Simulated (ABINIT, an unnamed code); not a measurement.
**MgTe (F-43m): G0W0 on several meshes in ABINIT**

Wanted: mesh dependence and cost of G0W0 for MgTe (F-43m).

Calculated with ABINIT 10.8.3; LDA and many-body steps on it, plane waves.

This is a report of a sequence of runs, with most program output left out.

## Step 1: Starting point

It takes space group F-43m (No. 216, cubic). Conventional cell: a = 6.464 Å, b = 6.464 Å, c = 6.464 Å, α = 90.00°, β = 90.00°, γ = 90.00°. Mg has 4 Te at 2.80 Å nearest. Nearest to Te lie 4 Mg at 2.80 Å. Farther neighbours and most contacts between anions are not listed.

The cell and positions are those that the Materials Project relaxed with its own functionals (PBE, PBE+U or r2SCAN), kept fixed. Spin-orbit coupling is left out unless a step names it.

## Step 2: Empty states on the mesh, 4×4×4 mesh, 134 bands

This step: ABINIT 10.8.3; DFT, LDA, plane waves, norm-conserving pseudopotentials.

The sums over transitions need many empty states on a uniform mesh; this step solves for them.

File run.abi:

```
acell 3*1.0 Angstrom
rprim 
  0.000000000000 3.231998823900 3.231998823900
  3.231998823900 0.000000000000 3.231998823900
  3.231998823900 3.231998823900 0.000000000000
ntypat 2
znucl 12 52
natom 2
typat 1 2
xred 
  0.000000000000 0.000000000000 0.000000000000
  0.750000000000 0.750000000000 0.750000000000
pp_dirpath "pseudos"
pseudos "Mg.upf, Te.upf"
ecut 38
ngkpt 4 4 4
nshiftk 1
shiftk 0 0 0
kptopt 1
chksymbreak 0
iscf -2
irdden 1
istwfk *1
nband 134
nbdbuf 12
tolwfr 1e-09
nstep 60
prtvol 0
indata_prefix "in"
outdata_prefix "out"
tmpdata_prefix "tmp"
```

Started as:

```sh
> OMP_NUM_THREADS=1 mpirun -n 4 abinit run.abi > log
```

Wall time 31 s (4 MPI ranks of Arm Neoverse V2, shared host); peak memory 0.39 GiB; 2.1 min of CPU time.

This step gave:

```yaml
gap: 2.177 eV
k_of_the_valence_top: 0, 0, 0
k_of_the_conduction_bottom: 0, 0, 0
least_direct_gap: 2.177 eV
k_points_computed: 8
lowest_point_of_the_top_converged_band_above_the_valence_top: 72.6985 eV
```

On this mesh the gap is 2.177 eV.

The density comes from a self-consistent run that is not shown.

## Step 3: Screening, 4×4×4 mesh, 57 bands, screening to 114.3 eV

The RPA dielectric matrix is built and inverted for each q.

This step: RPA screening on LDA, plane waves, norm-conserving pseudopotentials.

run.abi: that of step 2 with these lines changed.

```diff
@@ -20,10 +20,11 @@
 chksymbreak 0
-iscf -2
-irdden 1
 istwfk *1
-nband 134
-nbdbuf 12
-tolwfr 1e-09
-nstep 60
-prtvol 0
+occopt 1
+irdwfk 1
+optdriver 3
+nband 57
+ecuteps 4.2
+inclvkb 2
+awtr 1
+symchi 1
 indata_prefix "in"
```

It took 12 s on 4 MPI ranks; peak memory 0.81 GiB.

This step gave:

```
ε∞ with local fields, on this mesh, along the program's q direction : 6.702
the same without local fields                                       : 7.843
plasma frequency                                                    : 23.04 eV
plane waves in the screening matrix                                 : 169
```

Local fields lower ε∞ by 15 %.

## Step 4: 4×4×4

The self-energy is evaluated for the states that the input lists, and the levels follow from it, in one-shot runs by the linearised quasiparticle equation.

This step: G0W0 on LDA, plane waves, norm-conserving pseudopotentials.

run.abi: that of step 3 with these lines changed.

```diff
@@ -23,8 +23,15 @@
 irdwfk 1
-optdriver 3
+optdriver 4
 nband 57
+gwcalctyp 0
+ecutsigx 38
+symsigma 1
+nkptgw 1
+kptgw 
+  0.0000000000 0.0000000000 0.0000000000
+bdgw 
+  11 17
 ecuteps 4.2
-inclvkb 2
-awtr 1
-symchi 1
+irdscr 1
+ppmodel 1
 indata_prefix "in"
```

It took 3.6 s on 4 MPI ranks; peak memory 0.63 GiB.

This step gave:

```yaml
g0w0_gap_on_the_points_computed: 3.742 eV
starting_gap_on_the_mesh: 2.177 eV
k_of_the_valence_top: 0, 0, 0
k_of_the_conduction_bottom: 0, 0, 0
z_at_the_valence_top: 0.786
z_at_the_conduction_bottom: 0.808
least_direct_g0w0_gap_on_the_computed_points: 3.742 eV
```

The gap on the mesh goes from 2.18 eV to 3.74 eV, a correction of +1.56 eV.

## Step 5: Empty states on the mesh, 2×2×2 mesh, 61 bands

This step: DFT, LDA, plane waves, norm-conserving pseudopotentials.

run.abi: that of step 4 with these lines changed.

```diff
@@ -15,3 +15,3 @@
 ecut 38
-ngkpt 4 4 4
+ngkpt 2 2 2
 nshiftk 1
@@ -20,18 +20,10 @@
 chksymbreak 0
+iscf -2
+irdden 1
 istwfk *1
-occopt 1
-irdwfk 1
-optdriver 4
-nband 57
-gwcalctyp 0
-ecutsigx 38
-symsigma 1
-nkptgw 1
-kptgw 
-  0.0000000000 0.0000000000 0.0000000000
-bdgw 
-  11 17
-ecuteps 4.2
-irdscr 1
-ppmodel 1
+nband 61
+nbdbuf 4
+tolwfr 1e-09
+nstep 60
+prtvol 0
 indata_prefix "in"
```

The job ended after 6.6 s (4 MPI ranks; peak memory 0.29 GiB; 26 s of CPU time).

Numbers from this step:

| Property | Result |
| --- | --- |
| gap | 2.177 eV |
| k of the valence top | 0, 0, 0 |
| k of the conduction bottom | 0, 0, 0 |
| least direct gap | 2.177 eV |
| k points computed | 3 |
| lowest point of the top converged band, above the valence top | 34.70 eV |

On this mesh the gap is 2.177 eV.

## Step 6: Screening, 2×2×2 mesh, 57 bands, screening to 114.3 eV

This step: RPA screening on LDA, plane waves, norm-conserving pseudopotentials.

run.abi: that of step 5 with these lines changed.

```diff
@@ -20,10 +20,11 @@
 chksymbreak 0
-iscf -2
-irdden 1
 istwfk *1
-nband 61
-nbdbuf 4
-tolwfr 1e-09
-nstep 60
-prtvol 0
+occopt 1
+irdwfk 1
+optdriver 3
+nband 57
+ecuteps 4.2
+inclvkb 2
+awtr 1
+symchi 1
 indata_prefix "in"
```

Run time: 3 s. Hardware: 4 MPI ranks; peak memory 0.13 GiB.

Numbers from this step:

- ε∞ with local fields, on this mesh, along the program's q direction: 15.68
- the same without local fields: 18.22
- plasma frequency: 23.04 eV
- plane waves in the screening matrix: 169

## Step 7: 2×2×2

This step: G0W0 on LDA, plane waves, norm-conserving pseudopotentials.

run.abi: that of step 6 with these lines changed.

```diff
@@ -23,8 +23,15 @@
 irdwfk 1
-optdriver 3
+optdriver 4
 nband 57
+gwcalctyp 0
+ecutsigx 38
+symsigma 1
+nkptgw 1
+kptgw 
+  0.0000000000 0.0000000000 0.0000000000
+bdgw 
+  11 17
 ecuteps 4.2
-inclvkb 2
-awtr 1
-symchi 1
+irdscr 1
+ppmodel 1
 indata_prefix "in"
```

Run time: 2.6 s. Hardware: 4 MPI ranks; peak memory 0.15 GiB; 10 s of CPU time.

This step gave:

```yaml
g0w0_gap_on_the_points_computed: 3.677 eV
starting_gap_on_the_mesh: 2.177 eV
k_of_the_valence_top: 0, 0, 0
k_of_the_conduction_bottom: 0, 0, 0
z_at_the_valence_top: 0.797
z_at_the_conduction_bottom: 0.814
least_direct_g0w0_gap_on_the_computed_points: 3.677 eV
```

Against G0W0 in ABINIT (4×4×4 mesh, 57 bands, screening to 114.3 eV, Godby-Needs plasmon pole), the gap moves by −0.065 eV.

## Step 8: The runs together

Times are wall times on 4 MPI ranks of Arm Neoverse V2, shared host, good to a factor of about two. A run's time includes the screening step that it read.

```csv
run,mesh,bands,screening cutoff (eV),DFT gap (eV),gap on the mesh (eV),direct (eV),ε∞ used,time
4×4×4,4×4×4,57,114.3,2.177,3.742,3.742,6.70,16 s
2×2×2,2×2×2,57,114.3,2.177,3.677,3.677,15.68,5.6 s
```

## Step 9: What came out

```json
{
 "4×4×4": "3.742 eV",
 "2×2×2": "3.677 eV",
 "known limits": "not at the basis limit; exchange with frozen shells missing; no spin-orbit coupling; coarse k mesh"
}
```

**Reading.** 2×2×2: −0.065 eV against 4×4×4. Bands and cutoff are finite, so the gap is not at the basis limit. The miss can reach some tenths of an eV and take either sign; the mesh is an error of its own. In the G0W0 runs levels were corrected at 1 k point alone, so a gap called «on the mesh» is the least over those, and an edge elsewhere would be missed. The norm-conserving file of at least one element keeps a d shell over frozen s and p shells of the same row. Exchange with those shells is missing from the self-energy, an error of 0.3 to 0.9 eV in cases checked, whose sign depends on which edge lies on those atoms. The many-body steps are scalar-relativistic: spin-orbit coupling is not in them.

[Paths, hosts, dates, memory and timing lines, banners, echoed tables and standing remarks are left out of the program output.]

[Logs are printed without paths, hosts, clocks, repeated set-up lines and the standing remarks that a program may print on its own settings, such as how far it seeks lower states.]

[Runs of the session that timed out or met a known fault of the program may be left out.]

[Hosts, paths, dates, database ids (printed as entryN), source tags and the programs' standing remarks are cut or masked in the printed files.]

[G0W0 gaps are taken among the corrected bands and points alone; a level outside them can change the order at an edge.]

[Where the unnamed code stands beside ABINIT at settings called matched, ABINIT's density can come from a denser mesh and the files from another edition; pairs whose starting gaps differed by over 0.03 eV were left out, so agreement reads better than it is.]
